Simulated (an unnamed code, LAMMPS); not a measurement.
## Glassy 63GeO2-37Al2O3 (mol %) (112 atoms) under strain

Aim: relax glassy 63GeO2-37Al2O3 (mol %) (112 atoms), then change its volume and shape to read moduli from the stress.

Program: the unnamed code. Level of theory: Kohn-Sham DFT, revPBE, PAW (set soft_2), plane waves. Results are calculated unless marked as measured.

**1. Set-up**

The cell holds 112 atoms: 19 Ge, 22 Al and 71 O. Cell: a = 11.371 Å, b = 11.371 Å, c = 11.371 Å, α = 90.0°, β = 90.0°, γ = 90.0°. 112 atoms (19 Ge, 22 Al, 71 O) placed at random at 3.4 g/cm³, melted at 4000 K for 10 ps at fixed volume with the Morse and Coulomb pair potential with partial charges (Pedone, Malavasi, Menziani, Cormack and Segre, J. Phys. Chem. B 110, 11780 (2006)). Quenched from 4000 K to 300 K at 20 K/ps and fixed volume, held 10 ps at zero pressure.

Limits known from the start: The quench rate of 20 K/ps is many orders above laboratory rates, so the cell is likely richer in defects and strain than a real sample. The starting topology of bonds comes from the classical model, and needn't be the one that DFT or experiment would give. Sampling is at Γ alone.

**2. Single point at the start**

A single point comes first, to see the forces before anything moves.

Contents of input.yaml:

```yaml
crystal:
  lattice:
    - [11.37131, 0.0, 0.0]
    - [0.0, 11.37131, 0.0]
    - [0.0, 0.0, 11.37131]
  atoms:
    - { symbol: Ge, position: [0.1901, 0.91055, 0.9096] }
    - { symbol: Ge, position: [0.04949, 0.76346, 0.28942] }
    - { symbol: Ge, position: [0.054, 0.83728, 0.65991] }
    - { symbol: Ge, position: [0.73997, 0.12769, 0.49315] }
    - { symbol: Ge, position: [0.1184, 0.36236, 0.53624] }
    - { symbol: Ge, position: [0.32298, 0.16192, 0.4727] }
    - { symbol: Ge, position: [0.45166, 0.33844, 0.29757] }
    - { symbol: Ge, position: [0.71754, 0.40487, 0.37428] }
    - { symbol: Ge, position: [0.66694, 0.54573, 0.63756] }
    - { symbol: Ge, position: [0.9389, 0.05819, 0.96907] }
    - { symbol: Ge, position: [0.3023, 0.23013, 0.06662] }
    - { symbol: Ge, position: [0.9858, 0.46696, 0.30287] }
    - { symbol: Ge, position: [0.9746, 0.40088, 0.79109] }
    - { symbol: Ge, position: [0.18873, 0.58604, 0.6665] }
    - { symbol: Ge, position: [0.28562, 0.94879, 0.29559] }
    - { symbol: Ge, position: [0.76565, 0.18224, 0.7804] }
    - { symbol: Ge, position: [0.49043, 0.11943, 0.85747] }
    - { symbol: Ge, position: [0.98261, 0.66412, 0.03326] }
    - { symbol: Ge, position: [0.73292, 0.51345, 0.0463] }
    - { symbol: Al, position: [0.55482, 0.88966, 0.84079] }
    - { symbol: Al, position: [0.43602, 0.71824, 0.60306] }
    - { symbol: Al, position: [0.49186, 0.37695, 0.71625] }
    - { symbol: Al, position: [0.65738, 0.26769, 0.0229] }
    - { symbol: Al, position: [0.48267, 0.94843, 0.09576] }
    - { symbol: Al, position: [0.93288, 0.34396, 0.05026] }
    - { symbol: Al, position: [0.04619, 0.19702, 0.18291] }
    - { symbol: Al, position: [0.78502, 0.8472, 0.97583] }
    - { symbol: Al, position: [0.34757, 0.72291, 0.07686] }
    - { symbol: Al, position: [0.17891, 0.46877, 0.94887] }
    - { symbol: Al, position: [0.82632, 0.64343, 0.82973] }
    - { symbol: Al, position: [0.52933, 0.97656, 0.5947] }
    - { symbol: Al, position: [0.60472, 0.72537, 0.16189] }
    - { symbol: Al, position: [0.9193, 0.99438, 0.35487] }
    - { symbol: Al, position: [0.42482, 0.73313, 0.34701] }
    - { symbol: Al, position: [0.72838, 0.03068, 0.16352] }
    - { symbol: Al, position: [0.41316, 0.63506, 0.82624] }
    - { symbol: Al, position: [0.29932, 0.95934, 0.65321] }
    - { symbol: Al, position: [0.62112, 0.91753, 0.3361] }
    - { symbol: Al, position: [0.75857, 0.81755, 0.67755] }
    - { symbol: Al, position: [0.3618, 0.49991, 0.48538] }
    - { symbol: Al, position: [0.428, 0.45272, 0.98047] }
    - { symbol: O, position: [0.17304, 0.50841, 0.79346] }
    - { symbol: O, position: [0.28252, 0.37722, 0.99716] }
    - { symbol: O, position: [0.27744, 0.9779, 0.80265] }
    - { symbol: O, position: [0.49076, 0.79655, 0.07852] }
    - { symbol: O, position: [0.7724, 0.9849, 0.30182] }
    - { symbol: O, position: [0.8867, 0.74064, 0.93481] }
    - { symbol: O, position: [0.52929, 0.99742, 0.9563] }
    - { symbol: O, position: [0.43557, 0.22656, 0.39572] }
    - { symbol: O, position: [0.97883, 0.08162, 0.24906] }
    - { symbol: O, position: [0.71977, 0.13598, 0.64262] }
    - { symbol: O, position: [0.25023, 0.07777, 0.37128] }
    - { symbol: O, position: [0.21346, 0.25139, 0.52928] }
    - { symbol: O, position: [0.63876, 0.86502, 0.61193] }
    - { symbol: O, position: [0.39585, 0.65451, 0.47094] }
    - { symbol: O, position: [0.16073, 0.92962, 0.60412] }
    - { symbol: O, position: [0.69121, 0.16933, 0.13287] }
    - { symbol: O, position: [0.31848, 0.65293, 0.70044] }
    - { symbol: O, position: [0.03284, 0.37626, 0.92964] }
    - { symbol: O, position: [0.38488, 0.07047, 0.57302] }
    - { symbol: O, position: [0.37367, 0.15367, 0.96621] }
    - { symbol: O, position: [0.76292, 0.65876, 0.68694] }
    - { symbol: O, position: [0.26604, 0.81406, 0.99521] }
    - { symbol: O, position: [0.8376, 0.46938, 0.31811] }
    - { symbol: O, position: [0.64528, 0.18491, 0.88538] }
    - { symbol: O, position: [0.20431, 0.49446, 0.54952] }
    - { symbol: O, position: [0.61278, 0.02814, 0.46006] }
    - { symbol: O, position: [0.37578, 0.59268, 0.99144] }
    - { symbol: O, position: [0.17382, 0.85328, 0.2934] }
    - { symbol: O, position: [0.11223, 0.58225, 0.01344] }
    - { symbol: O, position: [0.07333, 0.99883, 0.96478] }
    - { symbol: O, position: [0.34749, 0.98363, 0.16589] }
    - { symbol: O, position: [0.47264, 0.76499, 0.83083] }
    - { symbol: O, position: [0.72146, 0.79614, 0.0968] }
    - { symbol: O, position: [0.95042, 0.18856, 0.03948] }
    - { symbol: O, position: [0.58484, 0.96695, 0.2007] }
    - { symbol: O, position: [0.44159, 0.47774, 0.81798] }
    - { symbol: O, position: [0.85653, 0.30199, 0.80038] }
    [... 28 atom lines left out ...]
    - { symbol: O, position: [0.01091, 0.36239, 0.18763] }
    - { symbol: O, position: [0.35873, 0.68795, 0.22578] }
    - { symbol: O, position: [0.43092, 0.41522, 0.57862] }
    - { symbol: O, position: [0.64606, 0.41694, 0.71111] }
    - { symbol: O, position: [0.58828, 0.39821, 0.3024] }
    - { symbol: O, position: [0.17804, 0.19442, 0.13144] }
kpoints:
  mp_grid: { grid: [1, 1, 1] }
hamiltonian:
  xc: revpbe
scf:
  occupations: { method: gaussian, width: 0.05 }
output:
  forces: true
```

On the command line:

```bash
$ dft run input.yaml --threads 4 --pin off --max-ram 12288MiB --backend cpu --events-out ev --progress --plain --runs-dir out
```

Numbers of over 12 decimals in the logs are rounded to 6 here.

What it wrote:

```text
Engine: dft, x86_64-unknown-linux-gnu
Pseudopotentials: kind: paw
Pseudopotential: Ge, paw, valence charge 14, recommended cutoff 420 eV (normal), Ge.paw
Pseudopotential: Al, paw, valence charge 3, recommended cutoff 420 eV (normal), Al.paw
Pseudopotential: O, paw, valence charge 6, recommended cutoff 420 eV (normal), O.paw
[... 5 lines on functional and potentials left out ...]
Crystal: 112 atoms, lattice volume = 1470.386 Å³
Basis set: ecut = 420 eV, 28671 PW (Γ), exchange–correlation on 160×160×160 points (8 copies of the dense FFT grid, shifted against one another)
Bands: 491, of which v1, the nominal top of the filled ones, is band 379 counted from 1 (378 counted from 0)
Symmetry: 1 space group operations
Space group: P1 (ITA 1), of the structure as read, at distance tolerance 1.1e-4 Å
k-points: 1
[... 10 lines on functional and potentials left out ...]
Initial density: superposition of atomic densities (neutral atoms: chi_scale 0, normalization atom), corrected by the library's trained network
Initial wavefunctions: pseudopotential atomic-orbital guess
Functional: x = revpbe(κ = 1.245, μ = 0.219515), c = pbe(β = 0.066725)
SCF iter   1: F=—  HF=-133981.038102 eV  |F-HF|=—  |Δ(HF+E_count)|=         —  Δρ=4.36e-3  dr2=3.09e-1  ethr=1.77e-3  ⟨swp⟩=6.0  Hψ=1993  notcnv=0  defer=27
preconditioner: auto → Resta (q_TF=auto, 2.443 Å⁻¹)  ε∞=2.9  [insulator: Δε(μ)=2.288 eV  Ē_g=19.540 eV  σ=0.050 eV  W_gap=1.00  n_scr=364 (ndim 8)  ℏωp=26.7 eV  f_vac=0.157  D(μ)=0.00/eV (n_scr^D=0)  ε∞_Penn≈2.9]
SCF iter   2: F=—  HF=-133981.006502 eV  |F-HF|=—  |Δ(HF+E_count)|=   3.16e-2  Δρ=2.20e-3  dr2=4.53e-2  ethr=4.08e-5  ⟨swp⟩=2.0  Hψ=856  notcnv=0  defer=105
SCF iter   3: F=—  HF=-133981.010899 eV  |F-HF|=—  |Δ(HF+E_count)|=   4.40e-3  Δρ=8.56e-4  dr2=1.28e-2  ethr=5.98e-6  ⟨swp⟩=2.0  Hψ=614  notcnv=0  defer=54
automatic band count: iteration 3 solves 440 bands in place of 491: the levels show a gap, and the empty bands left out lie too high to hold charge; the band table lists the bands solved (type scf.n_extra_bands for more)
SCF iter   4: F=—  HF=-133981.013363 eV  |F-HF|=—  |Δ(HF+E_count)|=   2.46e-3  Δρ=2.48e-4  dr2=9.65e-4  ethr=1.69e-6  ⟨swp⟩=2.0  Hψ=614  notcnv=0  defer=54
SCF iter   5: F=—  HF=-133981.013755 eV  |F-HF|=—  |Δ(HF+E_count)|=   3.92e-4  Δρ=1.26e-4  dr2=2.21e-4  ethr=1.27e-7  ⟨swp⟩=2.0  Hψ=747  notcnv=0  defer=54
SCF iter   6: F=—  HF=-133981.013906 eV  |F-HF|=—  |Δ(HF+E_count)|=   1.52e-4  Δρ=3.80e-5  dr2=2.17e-5  ethr=2.92e-8  ⟨swp⟩=2.0  Hψ=638  notcnv=0  defer=54
SCF iter   7: F=—  HF=-133981.013569 eV  |F-HF|=—  |Δ(HF+E_count)|=   3.37e-4  Δρ=1.68e-5  dr2=4.04e-6  ethr=2.87e-9  ⟨swp⟩=2.0  Hψ=765  notcnv=0  defer=54
SCF iter   8: F=—  HF=-133981.013573 eV  |F-HF|=—  |Δ(HF+E_count)|=   3.51e-6  Δρ=6.16e-6  dr2=5.08e-7  ethr=5.33e-10  ⟨swp⟩=2.0  Hψ=738  notcnv=0  defer=54
SCF iter   9: F=—  HF=-133981.013573 eV  |F-HF|=—  |Δ(HF+E_count)|=   3.97e-7  Δρ=3.44e-6  dr2=1.44e-7  ethr=1.32e-11  ⟨swp⟩=4.0  Hψ=1454  notcnv=0
SCF iter  10: F=-133981.013573 eV  HF=-133981.013573 eV  |F-HF|=1.68e-8  |Δ(HF+E_count)|=   2.67e-8  Δρ=8.27e-7  dr2=9.90e-9  ethr=1.32e-11  ⟨swp⟩=4.0  Hψ=1333  notcnv=0
SCF 1 converged in 10 iterations: F = -133981.013573 eV  dr2 = 9.90e-9
  greatest PAW one-centre occupation: 0.999 electrons in one spin orbital (limit 2), on the Ge atom at site 16 (counted from 0), in its partial waves of l = 2
SCF converged after 10 iterations
Free energy (F): -133981.013573 eV
Harris-Foulkes:  -133981.013573 eV  (|F-HF|=1.68e-8)
Internal energy: -133981.013573 eV  (E = F + TS)
E sigma→0 (E₀):  -133981.013573 eV
Fermi energy:    5.775136 eV
--- Per-component energies (eV) ---
  E_band       = -5262.086001
  E_kinetic    = 15337.001846
  E_local      = -95130.924455  (includes V_loc(G=0)·N_el)
  E_nonlocal   = 11700.376841
  E_hartree    = 40100.446450
  E_xc         = -7592.569622
  E_vxc        = -8586.342861  (∫ρ·V_xc dr)
  E_paw        = -60260.625462  (= ΣΔE_a)
  E_vpaw       = -8783.274553  (= ΣTr[D̂ρ^β])
  E_aug_tail   = 0.185544  (compensation charges beyond the density's cutoff)
  E_ewald      = -38131.009740
  E_core_change = -3.894975  (= ΣΔE_core)
  E_smearing   = -0.000000  (= −TS)
  E_closure    = 0.000000  (closes the sum)
  Σ components = -133981.013573   (vs F -133981.013573, Δ=0.00e0)
--- Forces (eV/Å), atoms counted from 1 ---
  atom   1  Ge    -1.00039966    -0.71058924    -2.87601345
  atom   2  Ge     0.50017353     1.04599556     0.60781727
  atom   3  Ge     0.58717267     0.80243147     1.55768976
  atom   4  Ge     0.11553635    -1.38048383    -1.15307658
  atom   5  Ge     0.87297247     0.53731766     0.11567005
  atom   6  Ge     0.47153288     1.05268613    -1.55429669
  atom   7  Ge    -1.02386682    -0.38607079     0.34488084
  atom   8  Ge    -1.10943741    -1.00935309     3.72221255
  atom   9  Ge     0.73195210    -1.92981068    -0.80336374
  atom  10  Ge    -0.48645161     0.11573222    -1.29402792
  atom  11  Ge     0.54972309     1.44124175    -0.09767639
  atom  12  Ge     0.73165626     2.19551287    -0.64123666
  atom  13  Ge    -1.19013999     1.44675736    -1.08793491
  atom  14  Ge    -1.78850929     1.78644666     2.60308195
[...]
atom 111  O      0.16412216     0.78823258    -2.07646387
  atom 112  O      0.43460617    -0.75156735    -0.19964352
  max |Σ_I F_I| component: 1.03e-4 eV/Å
```

The job ended after 20 s (4 threads of Intel Xeon at 2.80GHz (Skylake/Cascade Lake), shared host; peak memory 2.2 GiB).

The r.m.s. force at the start is 1.2 eV/Å.

**3. Cell and atoms relaxed**

Cell and atoms are freed together, to release stress as well as forces.

Contents of input.yaml:

```yaml
crystal:
  lattice:
    - [11.37131, 0.0, 0.0]
    - [0.0, 11.37131, 0.0]
    - [0.0, 0.0, 11.37131]
  atoms:
    [... the 112 atom lines of step 2 ...]
kpoints:
  mp_grid: { grid: [1, 1, 1] }
hamiltonian:
  xc: revpbe
scf:
  occupations: { method: gaussian, width: 0.05 }
output:
  forces: true
relax:
  f_tol: 0.05
  max_steps: 150
  cell: {}
```

What it wrote:

```text
[...]
Crystal: 112 atoms, lattice volume = 1470.386 Å³
Basis set: ecut = 420 eV, 28671 PW (Γ), exchange–correlation on 160×160×160 points (8 copies of the dense FFT grid, shifted against one another)
Bands: 491, of which v1, the nominal top of the filled ones, is band 379 counted from 1 (378 counted from 0)
Symmetry: 1 space group operations
[...]
k-points: 1
[...]
SCF iter   1: F=—  HF=-133981.038103 eV  |F-HF|=—  |Δ(HF+E_count)|=         —  Δρ=4.36e-3  dr2=3.09e-1  ethr=1.77e-3  ⟨swp⟩=6.0  Hψ=1993  notcnv=0  defer=27
[...]
SCF iter   9: F=—  HF=-133981.013573 eV  |F-HF|=—  |Δ(HF+E_count)|=   3.95e-7  Δρ=3.45e-6  dr2=1.45e-7  ethr=1.32e-11  ⟨swp⟩=4.0  Hψ=1505  notcnv=0
SCF iter  10: F=-133981.013573 eV  HF=-133981.013573 eV  |F-HF|=1.67e-8  |Δ(HF+E_count)|=   2.58e-8  Δρ=8.24e-7  dr2=9.80e-9  ethr=1.32e-11  ⟨swp⟩=4.0  Hψ=1357  notcnv=0
SCF 1 converged in 10 iterations: F = -133981.013573 eV  dr2 = 9.80e-9
[...]
relax step   1: F+E_penalty+E_count = -133981.01357321 eV  Δ(F+E_penalty+E_count) = +0.000e0 eV  max|allowed force component| = 3.722e0 eV/Å  Δτ_max = 0.0000 Å  P = +13.226 GPa  Ω = 1470.386 Å³  (10 SCF iters, dr2 threshold 1.00e-7 eV, accepted)
[... from here on, the SCF cycles and remarks between the steps are left out ...]
relax step   2: F+E_penalty+E_count = -133989.14513058 eV  Δ(F+E_penalty+E_count) = -8.132e0 eV  max|allowed force component| = 2.247e0 eV/Å  Δτ_max = 0.1945 Å  P = +5.737 GPa  Ω = 1529.990 Å³  energy of the carried Pulay correction = -2.008e-1 eV  (8 SCF iters, dr2 threshold 1.12e-5 eV, accepted)
relax step   3: F+E_penalty+E_count = -133993.08083192 eV  Δ(F+E_penalty+E_count) = -3.936e0 eV  max|allowed force component| = 8.136e-1 eV/Å  Δτ_max = 0.1856 Å  P = -0.359 GPa  Ω = 1574.359 Å³  energy of the carried Pulay correction = -3.452e-1 eV  (8 SCF iters, dr2 threshold 1.12e-5 eV, accepted)
relax step   4: F+E_penalty+E_count = -133993.88967448 eV  Δ(F+E_penalty+E_count) = -8.088e-1 eV  max|allowed force component| = 4.990e-1 eV/Å  Δτ_max = 0.2000 Å  P = -0.274 GPa  Ω = 1563.217 Å³  energy of the carried Pulay correction = -3.093e-1 eV  (8 SCF iters, dr2 threshold 1.12e-5 eV, accepted)
relax step   5: F+E_penalty+E_count = -133994.36020965 eV  Δ(F+E_penalty+E_count) = -4.705e-1 eV  max|allowed force component| = 3.792e-1 eV/Å  Δτ_max = 0.2000 Å  P = -0.144 GPa  Ω = 1554.433 Å³  energy of the carried Pulay correction = -2.809e-1 eV  (8 SCF iters, dr2 threshold 1.12e-5 eV, accepted)
relax step   6: F+E_penalty+E_count = -133994.61903505 eV  Δ(F+E_penalty+E_count) = -2.588e-1 eV  max|allowed force component| = 4.871e-1 eV/Å  Δτ_max = 0.2000 Å  P = -0.034 GPa  Ω = 1550.042 Å³  energy of the carried Pulay correction = -2.666e-1 eV  (8 SCF iters, dr2 threshold 8.99e-6 eV, accepted)
relax step   7: F+E_penalty+E_count = -133994.77322005 eV  Δ(F+E_penalty+E_count) = -1.542e-1 eV  max|allowed force component| = 1.943e-1 eV/Å  Δτ_max = 0.2000 Å  P = +0.043 GPa  Ω = 1549.946 Å³  energy of the carried Pulay correction = -2.663e-1 eV  (8 SCF iters, dr2 threshold 1.12e-5 eV, accepted)
relax step   8: F+E_penalty+E_count = -133994.81786805 eV  Δ(F+E_penalty+E_count) = -4.465e-2 eV  max|allowed force component| = 1.841e-1 eV/Å  Δτ_max = 0.2000 Å  P = +0.072 GPa  Ω = 1548.021 Å³  energy of the carried Pulay correction = -2.600e-1 eV  (8 SCF iters, dr2 threshold 2.36e-6 eV, accepted)
relax step   9: F+E_penalty+E_count = -133994.79416327 eV  Δ(F+E_penalty+E_count) = +2.370e-2 eV  max|allowed force component| = 4.439e-1 eV/Å  Δτ_max = 0.0386 Å  P = -0.256 GPa  Ω = 1552.903 Å³  energy of the carried Pulay correction = -2.759e-1 eV  (8 SCF iters, dr2 threshold 2.12e-6 eV, rejected (line search))
relax step  10: F+E_penalty+E_count = -133994.82840072 eV  Δ(F+E_penalty+E_count) = -1.053e-2 eV  max|allowed force component| = 1.079e-1 eV/Å  Δτ_max = 0.0193 Å  P = +0.049 GPa  Ω = 1548.760 Å³  energy of the carried Pulay correction = -2.624e-1 eV  (11 SCF iters, accepted)
relax step  11: F+E_penalty+E_count = -133994.83127897 eV  Δ(F+E_penalty+E_count) = -2.878e-3 eV  max|allowed force component| = 4.048e-2 eV/Å  Δτ_max = 0.1000 Å  P = -0.013 GPa  Ω = 1550.277 Å³  energy of the carried Pulay correction = -2.673e-1 eV  (8 SCF iters, dr2 threshold 7.27e-7 eV, accepted)
relax step  12: F+E_penalty+E_count = -133995.23262473 eV  Δ(F+E_penalty+E_count) = -4.013e-1 eV  max|allowed force component| = 4.324e-2 eV/Å  Δτ_max = 0.0000 Å  P = +0.402 GPa  Ω = 1550.277 Å³  stress off target by 6.21e-1 GPa  SCF on the basis re-selected at this cell (its energy is not comparable with the rows above)  (10 SCF iters)
relax step  13: F+E_penalty+E_count = -133995.20762649 eV  Δ(F+E_penalty+E_count) = +2.500e-2 eV  max|allowed force component| = 6.938e-2 eV/Å  Δτ_max = 0.0587 Å  P = -0.067 GPa  Ω = 1562.709 Å³  energy of the carried Pulay correction = -4.003e-2 eV  (8 SCF iters, dr2 threshold 9.64e-7 eV, accepted)
relax step  14: F+E_penalty+E_count = -133995.20836787 eV  Δ(F+E_penalty+E_count) = -7.414e-4 eV  max|allowed force component| = 8.319e-2 eV/Å  Δτ_max = 0.2000 Å  P = -0.011 GPa  Ω = 1561.214 Å³  energy of the carried Pulay correction = -3.502e-2 eV  (9 SCF iters, dr2 threshold 3.01e-7 eV, rejected (line search))
relax step  15: F+E_penalty+E_count = -133995.21423610 eV  Δ(F+E_penalty+E_count) = -6.610e-3 eV  max|allowed force component| = 5.869e-2 eV/Å  Δτ_max = 0.1000 Å  P = +0.013 GPa  Ω = 1561.516 Å³  energy of the carried Pulay correction = -3.627e-2 eV  (12 SCF iters, accepted)
relax step  16: F+E_penalty+E_count = -133995.21608123 eV  Δ(F+E_penalty+E_count) = -1.845e-3 eV  max|allowed force component| = 4.130e-2 eV/Å  Δτ_max = 0.0372 Å  P = +0.003 GPa  Ω = 1562.106 Å³  energy of the carried Pulay correction = -3.808e-2 eV  (8 SCF iters, dr2 threshold 2.15e-7 eV, accepted)
relax step  17: F+E_penalty+E_count = -133995.25638971 eV  Δ(F+E_penalty+E_count) = -4.031e-2 eV  max|allowed force component| = 4.117e-2 eV/Å  Δτ_max = 0.0000 Å  P = +0.022 GPa  Ω = 1562.106 Å³  stress off target by 4.61e-2 GPa  SCF on the basis re-selected at this cell (its energy is not comparable with the rows above)  (8 SCF iters)
[...]
SCF converged after 8 iterations
Free energy (F): -133995.256390 eV
[...]
Internal energy: -133995.256390 eV  (E = F + TS)
E sigma→0 (E₀):  -133995.256390 eV
Fermi energy:    4.954504 eV
[...]
Σ components = -133995.256390   (vs F -133995.256390, Δ=0.00e0)
--- Forces (eV/Å), atoms counted from 1 ---
  atom   1  Ge    -0.02782087     0.02658055    -0.01117658
  atom   2  Ge    -0.00710163    -0.01779873    -0.00024082
  atom   3  Ge    -0.01004679     0.00948198    -0.00906669
  atom   4  Ge     0.01520242     0.00714183     0.00013015
[...]
atom 112  O      0.00147478     0.00315895     0.00643741
  max |Σ_I F_I| component: 8.01e-5 eV/Å
--- Stress (GPa, compression-positive) ---
        0.038455      -0.005251       0.012784
       -0.005242       0.020100      -0.011416
        0.012783      -0.011417       0.006698
  P = ⅓ Tr σ = 0.0218 GPa (0.218 kbar)
--- Relaxed structure (15 steps of the walk, 13 accepted, 2 SCFs on fresh bases) ---
  F+E_penalty+E_count = -133995.25638971 eV   max|allowed force component| = 4.117e-2 eV/Å   (the final SCF, on the basis selected at the relaxed cell)
  cell:  # Å, volume = 1562.1061 Å³
    - [11.507924, 0.026417, 0.059420]
    - [0.026417, 11.512344, -0.147981]
    - [0.059420, -0.147981, 11.793252]
  atoms:
    - { symbol: Ge, position: [0.192874, 0.905364, 0.901940] }
    - { symbol: Ge, position: [0.035853, 0.761417, 0.281233] }
    - { symbol: Ge, position: [0.053238, 0.826474, 0.679912] }
    - { symbol: Ge, position: [0.735934, 0.126904, 0.510582] }
[...]
- { symbol: O, position: [0.189919, 0.215632, 0.147424] }
```

Run time: 6.5 min. Hardware: 4 threads; peak memory 2.3 GiB; 23 min of CPU time.

The relaxation converged after 15 steps, with a largest force component of 0.041 eV/Å.

(Continued in part 2 of 3.)

[Logs are printed without paths, hosts, clocks, repeated set-up lines and the standing remarks that a program may print on its own settings, such as how far it seeks lower states.]

[Hosts, paths, dates, database ids (printed as entryN), source tags and the programs' standing remarks are cut or masked in the printed files.]
